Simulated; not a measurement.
Computed results, one entry a study.

```xyz
1
Lattice="-1.641 1.641 1.641 1.641 -1.641 1.641 1.641 1.641 -1.641" Properties=species:S:1:pos:R:3 pbc="T T T" subject="Lattice dynamics of Ta (Im-3m, 1 atom in the cell)" method="DFT PBEsol, scalar-relativistic, plane waves, PAW" program="unnamed code" settings_of_one_run="cutoff 420 eV, 20×20×20 k-mesh, 4×4×4 q-mesh, Methfessel-Paxton occupations, smearing width 0.2 eV" cost="4 runs, 2.7 min in all on 4 threads of Arm Neoverse V1, shared host (the runs of this entry)" notes="The program’s warnings: eigensolver not converged. With no gap, or one that is small against the smearing, the frequencies hang on the k mesh and the smearing, most of all near Kohn anomalies. Spin-orbit coupling is left out, which can matter for the heavy elements here. A phonon run warned that its eigensolver left some bands unconverged in a pass. These are harmonic frequencies at zero temperature: anharmonic shifts, linewidths and thermal expansion are left out." space_group_after_relaxation_within_0p01_a="Im-3m" volume_per_atom="17.7 Å³" electronic_character="no gap on this mesh" lowest_mode_on_the_q_mesh_acoustic_modes_at_gamma_apart="61.8 cm⁻¹" highest_frequency_on_the_path_or_at_a_solved_wavevector="168 cm⁻¹" zero_point_energy_per_atom="21.4 meV" heat_capacity_at_300_k="24.3 J/(mol atoms K)" vibrational_entropy_at_300_k="41.4 J/(mol atoms K)" debye_temperature_second_moment="222 K" imaginary_modes_on_the_4x4x4_q_mesh="none"
Ta    0.000    0.000    0.000
```

[Logs are printed without paths, hosts, clocks, repeated set-up lines and the standing remarks that a program may print on its own settings, such as how far it seeks lower states.]

[Hosts, paths, dates, database ids (printed as entryN), source tags and the programs' standing remarks are cut or masked in the printed files.]
